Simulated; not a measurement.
# AlP (F-43m): the host for defect calculations

Aim: the runs on the perfect crystal AlP (F-43m) that a defect calculation needs first.

Main program and level: unnamed code; plane-wave PAW DFT, PBE; relaxation of the host's cell and atoms, in the first sound run; inputs show where later runs differ.

The structure was built from a prototype and need not be the compound's stable phase.

## (1) The structure

The structure is cubic, space group F-43m (No. 216). The conventional cell has a = 5.463 Å, b = 5.463 Å, c = 5.463 Å, α = 90.00°, β = 90.00°, γ = 90.00°. Al has 4 P at 2.37 Å nearest. Nearest to P lie 4 Al at 2.37 Å. Farther neighbours are not listed.

## (2) Host cell relaxation

Lattice and positions are set free, within the symmetry that the program keeps.

Input file cell/input.yaml:

```yaml
crystal:
  lattice:
    - [0.0, 2.7315, 2.7315]
    - [2.7315, 0.0, 2.7315]
    - [2.7315, 2.7315, 0.0]
  atoms:
    - { symbol: Al, position: [0.0, 0.0, 0.0] }
    - { symbol: P, position: [0.25, 0.25, 0.25] }
basis:
  ecutwfc: 420
  xc_grid: 2
hamiltonian:
  xc: pbe
kpoints:
  mp_grid: { grid: [9, 9, 9] }
scf:
  occupations: { method: fixed }
  max_iter: 100
relax:
  f_tol: 0.005
  max_steps: 60
  cell: {}
output:
  forces: true
  stress: true
checkpoint:
  write: "../cell.run"
  compress: false
  write_wavefunctions: false
  write_every: 100000
```

Started as:

```
> dft run input.yaml --threads 4 --pin off --max-ram 9420MiB --backend cpu --events-out ev --progress --plain --runs-dir out
```

Numbers of over 12 decimals in the logs are rounded to 6 here.

The log of the run:

```text
[... repeated set-up lines and file paths are left out, and long positions are rounded to six places ...]
Engine: dft, aarch64-unknown-linux-gnu
Pseudopotentials: kind: paw
Pseudopotential: Al, paw, valence charge 3, recommended cutoff 420 eV (normal), Al.paw
Pseudopotential: P, paw, valence charge 5, recommended cutoff 420 eV (normal), P.paw
Functional definition: PBE
  parameter kappa = 0.804
  parameter beta = 0.066725
  exchange = pbe_x(kappa = kappa, mu = beta*pi^2/3)
  correlation = pbe_c(beta = beta)
Crystal: 2 atoms, lattice volume = 40.760 Å³
Basis set: ecut = 420 eV, 821 PW (Γ), exchange–correlation on 54×54×54 points (8 copies of the dense FFT grid, shifted against one another)
Bands: 8, of which v1, the nominal top of the filled ones, is band 4 counted from 1 (3 counted from 0)
Symmetry: 24 space group operations
Space group: F-43m (ITA 216), of the structure as read, at distance tolerance 3.4e-5 Å
k-points: 35 of 729 (time reversal used)
Non-local potential: Al, projectors of the file, l = 0: 2, l = 1: 2, l = 2: 1
Non-local potential: P, projectors of the file, l = 0: 2, l = 1: 2, l = 2: 2
PAW form: soft (Blöchl's): semilocal exchange-correlation on the pseudo side does not see the compensation charge
PAW one-centre angular grid: Al, 110 points (default); XC on 64 Gauss nodes
PAW one-centre angular grid: P, 110 points (default); XC on 64 Gauss nodes
Initial density: superposition of atomic densities (neutral atoms: chi_scale 0, normalization atom), corrected by the library's trained network
Initial wavefunctions: pseudopotential atomic-orbital guess
Functional: x = pbe(κ = 0.804, μ = 0.219515), c = pbe(β = 0.066725)
SCF iter   1: F=—  HF=-1294.437571 eV  |F-HF|=—  |Δ(HF+E_count)|=         —  Δρ=1.25e-3  dr2=1.06e-3  ethr=1.77e-3  ⟨swp⟩=5.3  Hψ=2053  notcnv=0  defer=63
preconditioner: auto → none  [insulator: Δε(μ)=1.647 eV  Ē_g=9.963 eV  n_scr=8 (ndim 8)  ℏωp=16.5 eV  f_vac=0.000  ε∞_Penn≈3.7]
SCF iter   2: F=—  HF=-1294.437271 eV  |F-HF|=—  |Δ(HF+E_count)|=   3.00e-4  Δρ=3.81e-4  dr2=4.66e-5  ethr=1.33e-5  ⟨swp⟩=2.7  Hψ=769  notcnv=0  defer=67
SCF iter   3: F=—  HF=-1294.437332 eV  |F-HF|=—  |Δ(HF+E_count)|=   6.10e-5  Δρ=1.60e-4  dr2=6.68e-6  ethr=5.82e-7  ⟨swp⟩=2.2  Hψ=409  notcnv=0  defer=64
SCF iter   4: F=—  HF=-1294.437343 eV  |F-HF|=—  |Δ(HF+E_count)|=   1.04e-5  Δρ=2.20e-5  dr2=3.22e-7  ethr=8.35e-8  ⟨swp⟩=2.4  Hψ=415  notcnv=0  defer=64
iter 5 did not close the SCF: its close was put off for the readings that it lacked (scf_convergence_deferred on its scf_iter line)
SCF iter   5: F=-1294.437342 eV  HF=-1294.437342 eV  |F-HF|=2.27e-8  |Δ(HF+E_count)|=   1.07e-7  Δρ=7.15e-6  dr2=3.22e-8  ethr=4.02e-9  ⟨swp⟩=2.1  Hψ=418  notcnv=0  defer=64
SCF iter   6: F=-1294.437342 eV  HF=-1294.437342 eV  |F-HF|=1.15e-9  |Δ(HF+E_count)|=   9.26e-9  Δρ=1.81e-6  dr2=1.90e-9  ethr=4.02e-10  ⟨swp⟩=3.0  Hψ=1062  notcnv=0
SCF 1 converged in 6 iterations: F = -1294.437342 eV  dr2 = 1.90e-9
  greatest PAW one-centre occupation: 0.780 electrons in one spin orbital (limit 2), on the P atom at site 1 (counted from 0), in its partial waves of l = 0
relax step   1: F+E_penalty+E_count = -1294.43734244 eV  Δ(F+E_penalty+E_count) = +0.000e0 eV  max|allowed force component| = 1.850e-16 eV/Å  Δτ_max = 0.0000 Å  P = +2.128 GPa  Ω = 40.760 Å³  (6 SCF iters, dr2 threshold 1.00e-7 eV, accepted)
[... the SCF cycles and remarks between the steps are left out from here to the last step ...]
relax step   2: F+E_penalty+E_count = -1294.44330047 eV  Δ(F+E_penalty+E_count) = -5.958e-3 eV  max|allowed force component| = 2.313e-17 eV/Å  Δτ_max = 0.0000 Å  P = +0.529 GPa  Ω = 41.503 Å³  energy of the carried Pulay correction = -1.451e-4 eV  (4 SCF iters, dr2 threshold 2.00e-7 eV, accepted)
relax step   3: F+E_penalty+E_count = -1294.44368168 eV  Δ(F+E_penalty+E_count) = -3.812e-4 eV  max|allowed force component| = 5.435e-17 eV/Å  Δτ_max = 0.0000 Å  P = +0.020 GPa  Ω = 41.754 Å³  energy of the carried Pulay correction = -1.937e-4 eV  (4 SCF iters, dr2 threshold 2.00e-7 eV, accepted)
Initial wavefunctions: pseudopotential atomic-orbital guess (no wavefunctions were taken with the density)
iter 1 solved again at ethr=1.42e-7 eV; its pass at ethr=3.10e-3 eV (dr2=1.13e-5 eV) is discarded
SCF iter   1: F=—  HF=-1294.443907 eV  |F-HF|=—  |Δ(HF+E_count)|=         —  Δρ=1.88e-5  dr2=3.76e-8  ethr=1.42e-7  ⟨swp⟩=3.1  Hψ=2942  notcnv=0  defer=69
SCF iter   2: F=—  HF=-1294.443905 eV  |F-HF|=—  |Δ(HF+E_count)|=   1.12e-6  Δρ=9.93e-6  dr2=9.74e-9  ethr=4.70e-10  ⟨swp⟩=2.3  Hψ=443  notcnv=0  defer=63
SCF iter   3: F=—  HF=-1294.443905 eV  |F-HF|=—  |Δ(HF+E_count)|=   6.84e-8  Δρ=2.71e-6  dr2=1.33e-9  ethr=1.22e-10  ⟨swp⟩=2.0  Hψ=418  notcnv=0  defer=63
SCF iter   4: F=-1294.443905 eV  HF=-1294.443905 eV  |F-HF|=5.84e-11  |Δ(HF+E_count)|=   5.78e-9  Δρ=2.89e-7  dr2=1.80e-11  ethr=1.00e-12  ⟨swp⟩=7.5  Hψ=1854  notcnv=0
SCF 4 converged in 4 iterations: F = -1294.443905 eV  dr2 = 1.80e-11
relax step   4: F+E_penalty+E_count = -1294.44390549 eV  Δ(F+E_penalty+E_count) = -2.238e-4 eV  max|allowed force component| = 5.898e-17 eV/Å  Δτ_max = 0.0000 Å  P = +0.030 GPa  Ω = 41.754 Å³  stress off target by 2.98e-2 GPa  SCF on the basis re-selected at this cell (its energy is not comparable with the rows above)  (4 SCF iters)
basis re-selected at this cell: Δ(F+E_penalty+E_count) = -2.238e-4 eV, ΔP = +0.010 GPa vs the last step (what re-selecting the basis moved, of the pressure what is left beyond the Pulay correction that the steps carried, after the strain that the cell walked [...]
SCF converged after 4 iterations
Free energy (F): -1294.443905 eV
Harris-Foulkes:  -1294.443905 eV  (|F-HF|=5.84e-11)
Internal energy: -1294.443905 eV  (E = F + TS)
E sigma→0 (E₀):  -1294.443905 eV
Fermi energy:    4.799360 eV
--- Per-component energies (eV) ---
  E_band       = 3.362199
  E_kinetic    = 93.118375
  E_local      = -84.100890  (includes V_loc(G=0)·N_el)
  E_nonlocal   = 44.434487
  E_hartree    = 25.455106
  E_xc         = -101.258347
  E_vxc        = -89.696497  (∫ρ·V_xc dr)
  E_paw        = -1036.838126  (= ΣΔE_a)
  E_vpaw       = -11.303487  (= ΣTr[D̂ρ^β])
  E_aug_tail   = 0.000001  (compensation charges beyond the density's cutoff)
  E_ewald      = -235.254512
  E_smearing   = -0.000000  (= −TS)
  E_closure    = 0.000000  (closes the sum)
  Σ components = -1294.443905   (vs F -1294.443905, Δ=0.00e0)
--- Forces (eV/Å), atoms counted from 1 ---
  atom   1  Al     0.00000000    -0.00000000    -0.00000000
  atom   2  P     -0.00000000     0.00000000     0.00000000
  max |Σ_I F_I| component: 2.78e-17 eV/Å
--- Stress (GPa, compression-positive) ---
        0.029810      -0.000000       0.000000
       -0.000000       0.029810       0.000000
       -0.000000       0.000000       0.029810
  P = ⅓ Tr σ = 0.0298 GPa (0.298 kbar)
--- Relaxed structure (3 steps of the walk, 3 accepted, 1 SCFs on fresh bases) ---
  F+E_penalty+E_count = -1294.44390549 eV   max|allowed force component| = 5.898e-17 eV/Å   (the final SCF, on the basis selected at the relaxed cell)
  cell:  # Å, volume = 41.7541 Å³
    - [0, 2.753530, 2.753530]
    - [2.753530, 0, 2.753530]
    - [2.753530, 2.753530, 0]
  atoms:
    - { symbol: Al, position: [0, 0, 0] }
    - { symbol: P, position: [0.25, 0.25, 0.25] }
```

Run time: 1.5 s. Hardware: 4 threads of Arm Neoverse V1, shared host; peak memory 0.3 GiB.

The steps of the relaxation:

```csv
step,energy less that of the first step (eV),largest force component (eV/Å),pressure (GPa),volume (Å³)
1,0.0000,0.0000,2.13,40.76
2,-0.0060,0.0000,0.53,41.50
3,-0.0063,0.0000,0.02,41.75
4*,-0.0066,0.0000,0.03,41.75
```

Relaxation steps marked * repeat the geometry before them on a plane-wave basis chosen anew for their cell, so energy and pressure can jump there.

The run keeps the 24 symmetry operations that it works with, so distortions that break them were not tested.

```
conventional cell, symmetrised  before  after  change
                         a (Å)   5.463  5.507  +0.8 %
                         b (Å)   5.463  5.507  +0.8 %
                         c (Å)   5.463  5.507  +0.8 %
              volume (Å³/atom)   20.38  20.88  +2.4 %
```

The relaxed structure:

```xyz
2
Lattice="0.0000 2.7535 2.7535 2.7535 0.0000 2.7535 2.7535 2.7535 0.0000" Properties=species:S:1:pos:R:3 pbc="T T T"
Al    0.0000    0.0000    0.0000
P     1.3768    1.3768    1.3768
```

Numbers from this step:

- pressure: 0.02981 GPa

The relaxation ends with a pressure of 0.03 GPa.

## (3) Dielectric tensors of the host

The response to a uniform electric field gives the electronic dielectric tensor.

This step: plane-wave PAW DFPT, PBE; dielectric tensors, Born charges and zone-centre modes of the host.

Input file eps/input.yaml:

```yaml
crystal:
  lattice:
    - [0.0, 2.7535295699, 2.7535295699]
    - [2.7535295699, 0.0, 2.7535295699]
    - [2.7535295699, 2.7535295699, 0.0]
  atoms:
    - { symbol: Al, position: [0.0, 0.0, 0.0] }
    - { symbol: P, position: [0.25, 0.25, 0.25] }
basis:
  ecutwfc: 420
hamiltonian:
  xc: pbe
kpoints:
  mp_grid: { grid: [8, 8, 8] }
scf:
  occupations: { method: fixed }
  max_iter: 100
phonons:
  method: dfpt
  dielectric: true
  rigid_motions: translations
```

The log of the run:

```text
[...]
Crystal: 2 atoms, lattice volume = 41.754 Å³
Basis set: ecut = 420 eV, 869 PW (Γ), exchange–correlation on 54×54×54 points (8 copies of the dense FFT grid, shifted against one another)
Bands: 8, of which v1, the nominal top of the filled ones, is band 4 counted from 1 (3 counted from 0)
Symmetry: 24 space group operations
k-points: 95 of 512 (irreducible under 4 space group operations, time reversal used)
[...]
SCF iter   1: F=—  HF=-1294.443588 eV  |F-HF|=—  |Δ(HF+E_count)|=         —  Δρ=1.33e-3  dr2=1.26e-3  ethr=1.77e-3  ⟨swp⟩=5.5  Hψ=5578  notcnv=0  defer=176
[...]
SCF iter   8: F=-1294.443299 eV  HF=-1294.443299 eV  |F-HF|=2.50e-12  |Δ(HF+E_count)|=  4.05e-11  Δρ=6.87e-8  dr2=3.12e-12  ethr=1.25e-12  ⟨swp⟩=6.0  Hψ=2908  notcnv=0
SCF 1 converged in 8 iterations: F = -1294.443299 eV  dr2 = 3.12e-12
[...]
DFPT response loops at Γ: preconditioner auto → none (the input reference at scf.mixing.eps_inf says where Resta's filter doesn't serve); β = 0.50; Broyden in place of MSR1
── the response to a field inside a basis, on 8×8×8 k-points: an SCF that follows is theirs, and a resumed run solves both again ──
Bands: 5, of which v1, the nominal top of the filled ones, is band 4 counted from 1 (3 counted from 0)
k-points: 60 of 512 (irreducible under 6 space group operations, time reversal used)
[...]
Eigensolver: Dense (60 Hₖ)
SCF iter   1: F=—  HF=-1294.443933 eV  |F-HF|=—  |Δ(HF+E_count)|=         —  Δρ=5.10e-5  dr2=1.06e-6  ethr=1.00e-1
SCF iter   2: F=-1294.443934 eV  HF=-1294.443934 eV  |F-HF|=1.69e-7  |Δ(HF+E_count)|=   1.76e-7  Δρ=2.32e-5  dr2=7.41e-8  ethr=1.33e-8
SCF 1 converged in 2 iterations: F = -1294.443934 eV  dr2 = 7.41e-8
[...]
WARN: field response: ε∞ stands inside a basis, on 8×8×8 points; [...]
SCF converged after 8 iterations
Free energy (F): -1294.443299 eV
[...]
Internal energy: -1294.443299 eV  (E = F + TS)
E sigma→0 (E₀):  -1294.443299 eV
Fermi energy:    4.799840 eV
[...]
--- Band table (eV; the first three rows and the last of 95) ---
[...]
[... further k-points left out ...]
--- Phonons (Γ-DFPT): 2 representative perturbations + reference, on 95 of 512 k-points (Σ response iterations 6) ---
  k mesh reduced under 4 symmetry operations, with k and −k counted as one. Each operation leaves every solved perturbation unchanged. A smaller set is not considered because the run solves the response to a homogeneous field
  ASR residual: 5.548e-5 → 0.000e0 eV/Å²; symmetrization residual: 4.074e-7 eV/Å²
  ASR residual per site (eV/Å²): 4.19e-5 5.55e-5
  Γ frequencies (cm⁻¹): 0.00 0.00 0.00 426.79 426.79 426.79
  ε∞ (high-frequency dielectric tensor):
        8.119478     0.000000    -0.000000
        0.000000     8.119478     0.000000
       -0.000000     0.000000     8.119478
  ε⁰ (static dielectric tensor: ions relaxed, cell fixed):
       10.381726     0.000000     0.000000
        0.000000    10.381726    -0.000000
        0.000000    -0.000000    10.381726
  ε⁰ − ε∞ (ionic part):
        2.262248     0.000000     0.000000
        0.000000     2.262248    -0.000000
        0.000000    -0.000000     2.262248
  softest optical mode at Γ: 426.79 cm⁻¹; the repairs (sum rule, projections) moved no ω² at Γ by more than (0.72 cm⁻¹)²
  Born effective charges Z* (e; rows j = field, columns β = displacement):
    site 0:
         2.24548    0.00000    0.00000
        -0.00000    2.24548    0.00000
         0.00000    0.00000    2.24548
    site 1:
        -2.24548   -0.00000   -0.00000
         0.00000   -2.24548   -0.00000
        -0.00000   -0.00000   -2.24548
  Z* charge neutrality: 3.816e-4 e pre-enforcement
  solved inside a basis spanned on kpoints, on 8×8×8 k-points, its susceptibility summed on 12×12×12: ε∞ is read to err by 2.2e-2, Z* by 7.6e-3 e (field_mesh: kpoints solves on kpoints); Z* is corrected for what the basis lacks
  optical modes at Γ without the LO–TO term, one row a degenerate level:
      ω (cm⁻¹)  modes    IR ((D/Å)²/amu)
        426.79      3            24.2010
  optical modes at Γ + LO–TO along q̂ = [1.0000, 0.0000, 0.0000]:
      ω (cm⁻¹)  modes    IR ((D/Å)²/amu)
        426.79      2            16.1340
        482.60      1             8.0670
  optical modes at Γ + LO–TO along q̂ = [0.0000, 1.0000, 0.0000]:
      ω (cm⁻¹)  modes    IR ((D/Å)²/amu)
        426.79      2            16.1340
        482.60      1             8.0670
  optical modes at Γ + LO–TO along q̂ = [0.0000, 0.0000, 1.0000]:
      ω (cm⁻¹)  modes    IR ((D/Å)²/amu)
        426.79      2            16.1340
        482.60      1             8.0670
```

The job ended after 7.8 s (4 threads; peak memory 0.42 GiB).

The column dr2 measures how far the density is from self-consistency, as an energy; F and HF (Harris–Foulkes) agree once it is small.

Electronic dielectric tensor:

```
8.12 0.00 0.00
0.00 8.12 0.00
0.00 0.00 8.12
```

Static dielectric tensor:

```
10.38  0.00  0.00
 0.00 10.38  0.00
 0.00  0.00 10.38
```

The electronic dielectric tensor is isotropic, 8.12. The static dielectric tensor is isotropic, 10.38.

(Continued in part 2 of 2.)

[Logs are printed without paths, hosts, clocks, repeated set-up lines and the standing remarks that a program may print on its own settings, such as how far it seeks lower states.]

[Hosts, paths, dates, database ids (printed as entryN), source tags and the programs' standing remarks are cut or masked in the printed files.]

[Runs of the host that timed out are not shown.]

[For some hosts the program warned that the k-mesh of the response run may be too coarse for force constants and the static dielectric constant; such warnings are not always shown.]
